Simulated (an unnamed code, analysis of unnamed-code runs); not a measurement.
# Vibrations at Li_i in Li2ZnCl4 (Fd-3m)

Aim: the vibrational modes that Li_i brings to Li2ZnCl4 (Fd-3m) at charge −1. Model: a cell of 56 host atoms with 1 Li put in, relaxed beforehand.

Program: the unnamed code. Level of theory: plane-wave PAW DFT, PBEsol; finite-displacement force constants among the atoms nearest to a defect, the others at rest; PAW set soft_1. Results are calculated unless marked as measured.

## Step 1: The structure

The cell holds 57 atoms: 17 Li, 8 Zn and 32 Cl. Cell: a = 10.232 Å, b = 10.232 Å, c = 10.232 Å, α = 90.0°, β = 90.0°, γ = 90.0°. It derives from Li2ZnCl4 (space group Fd-3m). Nearest the centre at fractional (0.125, 0.409, 0.341): Li57 at 0.67 Å, Cl46 at 2.26 Å, Cl49 at 2.34 Å, Zn18 at 2.51 Å, Cl31 at 2.62 Å, Cl33 at 2.72 Å, Cl41 at 2.93 Å, Zn21 at 2.93 Å. The cell carries charge −1.

The cell's shortest repeat is 10.2 Å.

## Step 2: Vibrational modes, charge −1

Displacing only the atoms next to the defect is far cheaper than the whole cell and serves for modes that stay there; each atom costs up to six self-consistent solves.

The 12 atoms nearest to the defect's starting centre are displaced in turn, the others stay at rest.

phon.qm1/input.yaml reads:

```yaml
crystal:
  lattice:
    - [10.23227833, 0.0, 0.0]
    - [0.0, 10.23227833, 0.0]
    - [0.0, 0.0, 10.23227833]
  atoms:
    - { symbol: Li, position: [0.37834867405, 0.38201066843, 0.62763210848] }
    - { symbol: Li, position: [0.38362179206, 0.8599254875, 0.11501766129] }
    - { symbol: Li, position: [0.87083138326, 0.38210990069, 0.12010648191] }
    - { symbol: Li, position: [0.87128767107, 0.88450704984, 0.62731949016] }
    - { symbol: Li, position: [0.38359496449, 0.11609612612, 0.85900819433] }
    - { symbol: Li, position: [0.37843512621, 0.62872953169, 0.38093564568] }
    - { symbol: Li, position: [0.87146551522, 0.12166121878, 0.38067517059] }
    - { symbol: Li, position: [0.87115531414, 0.62859903014, 0.88325527224] }
    - { symbol: Li, position: [0.11795359555, 0.12168901543, 0.62716063996] }
    - { symbol: Li, position: [0.11759927875, 0.62889392581, 0.12005409138] }
    - { symbol: Li, position: [0.6396682519, 0.11611056697, 0.11505666292] }
    - { symbol: Li, position: [0.61533525082, 0.62856207162, 0.62742268079] }
    - { symbol: Li, position: [0.1216945866, 0.37804403287, 0.88644780097] }
    - { symbol: Li, position: [0.12199853313, 0.88833065184, 0.37661894859] }
    - { symbol: Li, position: [0.61199518075, 0.3779820669, 0.37686000043] }
    - { symbol: Li, position: [0.62313858932, 0.87665464704, 0.87544091304] }
    - { symbol: Zn, position: [0.00299538058, 0.00375040845, 0.0023962236] }
    - { symbol: Zn, position: [-0.01432216033, 0.51396931294, 0.51296513131] }
    - { symbol: Zn, position: [0.49620117449, 0.00371752707, 0.49562458115] }
    - { symbol: Zn, position: [0.49602381606, 0.49675230097, 0.00254000309] }
    - { symbol: Zn, position: [0.28790762641, 0.21332960343, 0.21020513817] }
    - { symbol: Zn, position: [0.24265689645, 0.7480894787, 0.74664319846] }
    - { symbol: Zn, position: [0.75187559015, 0.25697400374, 0.74666716025] }
    - { symbol: Zn, position: [0.75189824086, 0.74808984522, 0.25599426608] }
    - { symbol: Cl, position: [0.42099659996, 0.07855453783, 0.0776991115] }
    - { symbol: Cl, position: [0.37589756991, 0.6237694271, 0.62260069706] }
    - { symbol: Cl, position: [0.87620535491, 0.12391901141, 0.62240819601] }
    - { symbol: Cl, position: [0.87594544768, 0.62384032994, 0.12269405039] }
    - { symbol: Cl, position: [0.36876177526, 0.36970586156, 0.87265182809] }
    - { symbol: Cl, position: [0.36888675969, 0.87379889171, 0.36859533952] }
    - { symbol: Cl, position: [0.87319330658, 0.37799274091, 0.37679201005] }
    - { symbol: Cl, position: [0.87277150751, 0.87549914236, 0.87420137099] }
    - { symbol: Cl, position: [0.38380700445, 0.40077662356, 0.39973210578] }
    - { symbol: Cl, position: [0.37859267882, 0.86956881556, 0.86837453753] }
    - { symbol: Cl, position: [0.87692122232, 0.38455631108, 0.87675382902] }
    - { symbol: Cl, position: [0.87722133788, 0.87822738002, 0.38329527427] }
    - { symbol: Cl, position: [0.36783868288, 0.13205172481, 0.62373069523] }
    - { symbol: Cl, position: [0.36763793775, 0.62477769452, 0.13093211407] }
    - { symbol: Cl, position: [0.87491229242, 0.13209577804, 0.13077213014] }
    - { symbol: Cl, position: [0.86042468198, 0.63941789905, 0.63814261012] }
    - { symbol: Cl, position: [0.12179612258, 0.3780044538, 0.62551063101] }
    - { symbol: Cl, position: [0.13002771691, 0.87383786323, 0.12971600984] }
    - { symbol: Cl, position: [0.62591869563, 0.36970249584, 0.12981626303] }
    - { symbol: Cl, position: [0.62439993192, 0.87546759644, 0.62582590768] }
    - { symbol: Cl, position: [0.13002246297, 0.13098572729, 0.87249028753] }
    - { symbol: Cl, position: [0.1218209797, 0.6262949375, 0.37678131407] }
    - { symbol: Cl, position: [0.62611713811, 0.13096217737, 0.36859551827] }
    - { symbol: Cl, position: [0.62425676892, 0.62698698401, 0.87431281126] }
    - { symbol: Cl, position: [0.09869543617, 0.40098795594, 0.11457137789] }
    - { symbol: Cl, position: [0.11532781663, 0.87823970511, 0.62137074389] }
    - { symbol: Cl, position: [0.62175373964, 0.38450261218, 0.62160099078] }
    - { symbol: Cl, position: [0.63022824084, 0.86957344072, 0.12001489967] }
    - { symbol: Cl, position: [0.09952542692, 0.11663047215, 0.39911424905] }
    - { symbol: Cl, position: [0.11517628554, 0.62290529281, 0.87671101485] }
    - { symbol: Cl, position: [0.63022121323, 0.12116062316, 0.86838547507] }
    - { symbol: Cl, position: [0.62181154463, 0.62283482469, 0.38339659865] }
    - { symbol: Li, position: [0.15132520614, 0.34946111083, 0.34691279663] }
  host:
    repeats: [1, 1, 1]
    atoms:
      - { symbol: Li, position: [0.375, 0.375, 0.625] }
      - { symbol: Li, position: [0.375, 0.875, 0.125] }
      # ... 54 more atoms of the perfect host
total_charge: -1
basis:
  ecutwfc: 420
  xc_grid: 2
hamiltonian:
  xc: pbesol
  pseudopotentials: { kind: paw, paw: { folder: soft_1 }, xc_functional: pbe }
kpoints:
  mp_grid: { grid: [1, 1, 1] }
scf:
  occupations: { method: fermi_dirac, width: 0.01 }
  max_iter: 60
output: {}
checkpoint:
  read: "../qm1.relax_smeared.run"
  write: "../phon.qm1.run"
  compress: false
  write_wavefunctions: false
  write_every: 100000
phonons:
  supercell: [1, 1, 1]
  displaced_sites: [2, 5, 9, 17, 20, 30, 32, 40, 45, 48, 52, 56]
```

Run with:

```
dft run input.yaml --threads 4 --pin off --max-ram 7536MiB --backend cpu --events-out ev --progress --plain --runs-dir out
```

Numbers of over 12 decimals in the logs are rounded to 6 here.

The log of the run:

```text
[... repeated set-up lines and file paths are left out, and long positions are rounded to six places ...]
Engine: dft, aarch64-unknown-linux-gnu
Pseudopotentials: kind: paw
Pseudopotential: Li, paw, valence charge 3, recommended cutoff 420 eV (normal), soft_1/Li.paw
Pseudopotential: Zn, paw, valence charge 12, recommended cutoff 420 eV (normal), soft_1/Zn.paw
Pseudopotential: Cl, paw, valence charge 7, recommended cutoff 420 eV (normal), soft_1/Cl.paw
Functional definition: PBEsol
  exchange = pbesol_x
  correlation = pbesol_c
Crystal: 57 atoms, lattice volume = 1071.315 Å³
Basis set: ecut = 420 eV, 20863 PW (Γ), exchange–correlation on 144×144×144 points (8 copies of the dense FFT grid, shifted against one another)
Bands: 243, of which v1, the nominal top of the filled ones, is band 186 counted from 1 (185 counted from 0)
Symmetry: 1 space group operations
k-points: 1
Non-local potential: Li, projectors of the file, l = 0: 3, l = 1: 2, l = 2: 1
Non-local potential: Zn, projectors of the file, l = 0: 2, l = 1: 2, l = 2: 3, l = 3: 1
Non-local potential: Cl, projectors of the file, l = 0: 2, l = 1: 2, l = 2: 1
PAW form: soft (Blöchl's): semilocal exchange-correlation on the pseudo side does not see the compensation charge
PAW frozen core: Zn, regenerated for the run's functional, and the local potential with it (the file was generated under x = pbe(κ = 0.804, μ = 0.219515), c = pbe(β = 0.066725))
PAW frozen core: Cl, regenerated for the run's functional, and the local potential with it (the file was generated under x = pbe(κ = 0.804, μ = 0.219515), c = pbe(β = 0.066725))
PAW one-centre angular grid: Li, 110 points (default); XC on 64 Gauss nodes
PAW one-centre angular grid: Zn, 590 points (default); XC on 64 Gauss nodes
PAW one-centre angular grid: Cl, 110 points (default); XC on 64 Gauss nodes
Initial density: read from a saved state, or passed on in memory by an earlier SCF of this step, an earlier step, the calling program or the single point that the run made first
Stability of the state it starts from, as read at its close in the unpolarized treatment: not read negative (Ritz values of 1 − χ₀K, real part plus size of imaginary part, from 1.1 to 1.7, by its mixing steps under no symmetry)
Initial wavefunctions: those read from a saved state, or passed on in memory by an earlier step or the calling program
Functional: x = pbesol(κ = 0.804, μ = 0.123457), c = pbesol(β = 0.046)
iter 1 solved again at ethr=4.80e-12 eV; its pass at ethr=3.10e-3 eV (dr2=1.79e-8 eV) is discarded
SCF iter   1: F=—  HF=-63723.129758 eV  |F-HF|=—  |Δ(HF+E_count)|=         —  Δρ=1.33e-6  dr2=1.78e-8  ethr=4.80e-12  ⟨swp⟩=2.0  Hψ=677  notcnv=0
preconditioner: auto → Resta (q_TF=auto, 2.287 Å⁻¹)  ε∞=3.8  [insulator: Δε(μ)=0.729 eV  Ē_g=12.570 eV  σ=0.010 eV  W_gap=1.00  n_scr=202 (ndim 8)  ℏωp=20.9 eV  f_vac=0.007  D(μ)=0.00/eV (n_scr^D=0)  ε∞_Penn≈3.8]
SCF iter   2: F=—  HF=-63723.129758 eV  |F-HF|=—  |Δ(HF+E_count)|=   1.01e-8  Δρ=8.20e-7  dr2=7.93e-9  ethr=4.78e-12  ⟨swp⟩=2.0  Hψ=346  notcnv=0
SCF iter   3: F=—  HF=-63723.129758 eV  |F-HF|=—  |Δ(HF+E_count)|=   7.43e-9  Δρ=5.90e-7  dr2=2.16e-9  ethr=2.13e-12  ⟨swp⟩=2.0  Hψ=426  notcnv=0
SCF iter   4: F=—  HF=-63723.129758 eV  |F-HF|=—  |Δ(HF+E_count)|=  8.15e-10  Δρ=1.37e-7  dr2=1.42e-10  ethr=1.00e-12  ⟨swp⟩=2.0  Hψ=366  notcnv=0
SCF iter   5: F=-63723.129758 eV  HF=-63723.129758 eV  |F-HF|=3.64e-11  |Δ(HF+E_count)|=  1.02e-10  Δρ=5.95e-8  dr2=2.48e-11  ethr=1.00e-12  ⟨swp⟩=5.0  Hψ=757  notcnv=0
SCF 1 converged in 5 iterations: F = -63723.129758 eV  dr2 = 2.48e-11
[...]
SCF 2 converged in 9 iterations: F = -63723.129746 eV  dr2 = 1.27e-12
[...]
SCF 3 converged in 10 iterations: F = -63723.129746 eV  dr2 = 2.06e-12
[...]
SCF 4 converged in 9 iterations: F = -63723.129747 eV  dr2 = 2.24e-12
[...]
eigensolver tolerance schedule calibrated: the retry pair's looser diagonalisation under-reported the residual by θ = 0.69 (0.12/decade); [...]
[...]
SCF 69 converged in 10 iterations: F = -63723.129735 eV  dr2 = 5.07e-13
[...]
eigensolver tolerance schedule calibrated: the retry pair's looser diagonalisation under-reported the residual by θ = 0.69 (0.12/decade); [...]
[...]
SCF 70 converged in 10 iterations: F = -63723.129736 eV  dr2 = 1.55e-12
[...]
SCF 71 converged in 10 iterations: F = -63723.129733 eV  dr2 = 5.09e-13
[...]
eigensolver tolerance schedule calibrated: the retry pair's looser diagonalisation under-reported the residual by θ = 0.69 (0.12/decade); [...]
[...]
SCF 72 converged in 10 iterations: F = -63723.129734 eV  dr2 = 1.63e-12
[...]
SCF 73 converged in 10 iterations: F = -63723.129735 eV  dr2 = 5.08e-13
SCF converged after 5 iterations
Free energy (F): -63723.129758 eV
Harris-Foulkes:  -63723.129758 eV  (|F-HF|=3.64e-11)
Internal energy: -63723.129758 eV  (E = F + TS)
E sigma→0 (E₀):  -63723.129758 eV
Fermi energy:    6.007400 eV
--- Per-component energies (eV) ---
  E_band       = -2141.287552
  E_kinetic    = 6372.152147
  E_local      = -28047.888620  (includes V_loc(G=0)·N_el)
  E_nonlocal   = 7272.203308
  E_hartree    = 10180.592003
  E_xc         = -4192.965257
  E_vxc        = -4340.939299  (∫ρ·V_xc dr)
  E_paw        = -35810.266670  (= ΣΔE_a)
  E_vpaw       = -3758.004402  (= ΣTr[D̂ρ^β])
  E_aug_tail   = 0.005789  (compensation charges beyond the density's cutoff)
  E_ewald      = -19505.851136
  E_core_change = 8.888677  (= ΣΔE_core)
  E_smearing   = -0.000000  (= −TS)
  E_closure    = 0.000000  (closes the sum)
  E_deformation_potential = -10.913734  (in the stress; not in F)
  Σ components = -63723.129758   (vs F -63723.129758, Δ=0.00e0)
--- Forces (eV/Å), atoms counted from 1 ---
  atom   1  Li     0.00020070     0.00014925    -0.00034174
  atom   2  Li    -0.00021535    -0.00150662     0.00028751
  [... 7 atoms left out ...]
  atom  10  Li     0.00038485    -0.00068134     0.00052921
  [... 7 atoms left out ...]
  atom  18  Zn    -0.00009940     0.00061243    -0.00003501
  [... 2 atoms left out ...]
  atom  21  Zn     0.00132341    -0.00154004    -0.00111057
  [... 9 atoms left out ...]
  atom  31  Cl     0.00028818     0.00053360    -0.00057441
  [... 1 atom left out ...]
  atom  33  Cl    -0.00083358    -0.00003644    -0.00023831
  [... 7 atoms left out ...]
  atom  41  Cl     0.00059144     0.00005832    -0.00010658
  [... 4 atoms left out ...]
  atom  46  Cl    -0.00063842    -0.00060799     0.00015963
  [... 2 atoms left out ...]
  atom  49  Cl    -0.00001918     0.00015676     0.00127844
  [... 3 atoms left out ...]
  atom  53  Cl     0.00040612     0.00030644    -0.00055142
  [... 3 atoms left out ...]
  atom  57  Li    -0.00148381     0.00044229     0.00204838
  max |Σ_I F_I| component: 5.20e-6 eV/Å
--- Band table (eV) ---
  k-point 0: bands = ["-40.7837", "-40.6913", "-40.6907", "-40.6899", [... 235 left out ...] "11.9200", "12.0181", "12.0363", "12.0385"]
--- Phonons: 72 displaced members + reference (amplitude 0.0025 Å, Σ member SCF iterations 686) ---
  symmetry images taken by strict's conditions (phonons.symmetry_images: auto; settled by no image being taken that strict refuses)
  force constants formed among 12 of 57 sites (Li 2, Li 5, Li 9, Zn 17, Zn 20, Cl 30, Cl 32, Cl 40, Cl 45, Cl 48, Cl 52, Li 56); the other 45 at rest. The modes move the named sites alone.
  the frequencies, the zero-point energy and the sums are of the block with the acoustic sum rule laid on its rows. Row sums over every site: 2.9e-4 eV/Å² at the most
  transpose residual: 2.1e-5 eV/Å²
  largest component of a force at the reference: 2.0e-3 eV/Å on a named site, 3.0e-3 eV/Å on a site at rest
  frequencies among the named sites at Γ of the cell (cm⁻¹): 35.97 38.62 61.91 62.11 107.24 107.93 113.61 116.59 120.37 127.39 132.82 134.99 137.53 144.16 161.06 165.98 168.59 174.77 175.78 176.91 186.52 202.85 212.59 217.23 219.10 232.23 239.69 251.65 263.03 [...]
  unstable modes among the named sites: 0
  frequencies as built, with no sum rule (cm⁻¹): 35.96 38.61 61.91 62.11 107.24 107.93 113.61 116.59 120.37 127.39 132.81 134.99 137.53 144.16 161.06 165.97 168.59 174.76 175.78 176.91 186.52 202.85 212.59 217.23 219.09 232.22 239.69 251.65 263.03 272.01 [...]
  zero-point energy: 0.418798 eV/cell   skipped modes (ω ≤ 0): 0
  not written: the harmonic force-constant file, the file of eigenvectors (these modes' are written with the force constants), the density of states and the dispersion, which are of every site
```

Run time: 6.6 min. Hardware: 4 threads of Arm Neoverse V2, shared host; peak memory 1.2 GiB; 25 min of CPU time.

Reading the cycles: dr2 is the Hartree energy of the density residual (eV), the measure of convergence; HF is the Harris–Foulkes estimate of the energy, which meets the free energy F at convergence.

Frequencies (cm⁻¹): 36, 39, 62, 62, 107, 108, 114, 117, 120, 127, 133, 135, 138, 144, 161, 166, 169, 175, 176, 177, 187, 203, 213, 217, 219, 232, 240, 252, 263, 272, 281, 285, 344, 354, 362, 369.

The highest modes, neighbours within 0.3 cm⁻¹ together, with the atoms that hold the largest share of the mass-weighted motion:

```
mode (cm⁻¹)  modes      mostly on  share
        369      1     3 Li atoms   0.87
        362      1     3 Li atoms   0.93
        354      1            Li6   0.84
        344      1     3 Li atoms   0.89
        285      1  Cl46 and 3 Li   0.73
        281      1     2 Cl atoms   0.49
        272      1            Li3   0.45
        263      1     3 Cl atoms   0.47
        252      1     2 Li atoms   0.71
        240      1     3 Li atoms   0.84
        232      1     3 Li atoms   0.71
        219      1     4 Li atoms   0.78
```

Displacements in the mode at 369 cm⁻¹, the longest set to 1:

```
atom      x      y      z
Li57  -0.56   0.55   0.61
Li10   0.12   0.40   0.14
 Li3  -0.37  -0.10   0.13
 Li6  -0.10   0.17  -0.06
Zn21   0.06  -0.06  -0.06
Cl49   0.03  -0.04  -0.03
Zn18   0.03  -0.02  -0.03
Cl33   0.02  -0.01   0.01
```

The same force constants with one atom's mass changed (harmonic; one of equivalent atoms and modes; a selection: the three modes with most weight on each atom were tried, and rows pass where the shift fits the atom's share).

```
atom  mass (u)  new mass (u)  mode (cm⁻¹)  with the new mass (cm⁻¹)  old over new
Cl46    35.450        36.966          285                       283         1.005
Cl49    35.450        36.966          177                       176         1.004
Cl49    35.450        36.966          135                       134         1.007
Cl49    35.450        36.966          120                       120         1.006
Cl46    35.450        36.966          114                       113         1.009
Li57     6.940         6.015          217                       225         0.967
Li57     6.940         6.015          213                       215         0.987
```

## Step 3: Results

| Item | Value |
| --- | --- |
| atoms displaced | 12 |
| highest modes | 369, 362, 354, 344 cm⁻¹ |
| highest mode lies on | 3 Li atoms, share 0.87 |

What this shows: The highest mode among the displaced atoms lies at 369 cm⁻¹, with a share of 0.87 on 3 Li atoms. No mode lies more than 3 % above the host's highest zone-centre mode (369 cm⁻¹, from a linear-response run of the host's unit cell, which may be at another functional or a lower cutoff, so it is good to some per cent); those near or below it would mix with host modes that the held atoms shut out, so they aren't local modes for certain. In the relaxed cell the nearest neighbours of Li57 are Zn21 at 2.42 Å, Cl49 at 2.49 Å and Cl33 at 2.50 Å. Limits: harmonic modes at zero temperature, the far atoms held, one cell of 57 atoms sampled at the zone centre, and PBEsol's own bond lengths, which move frequencies by a few per cent.

[Logs are printed without paths, hosts, clocks, repeated set-up lines and the standing remarks that a program may print on its own settings, such as how far it seeks lower states.]

[Hosts, paths, dates, database ids (printed as entryN), source tags and the programs' standing remarks are cut or masked in the printed files.]

[For some hosts the program warned that the k-mesh of the response run may be too coarse for force constants and the static dielectric constant; such warnings are not shown here.]
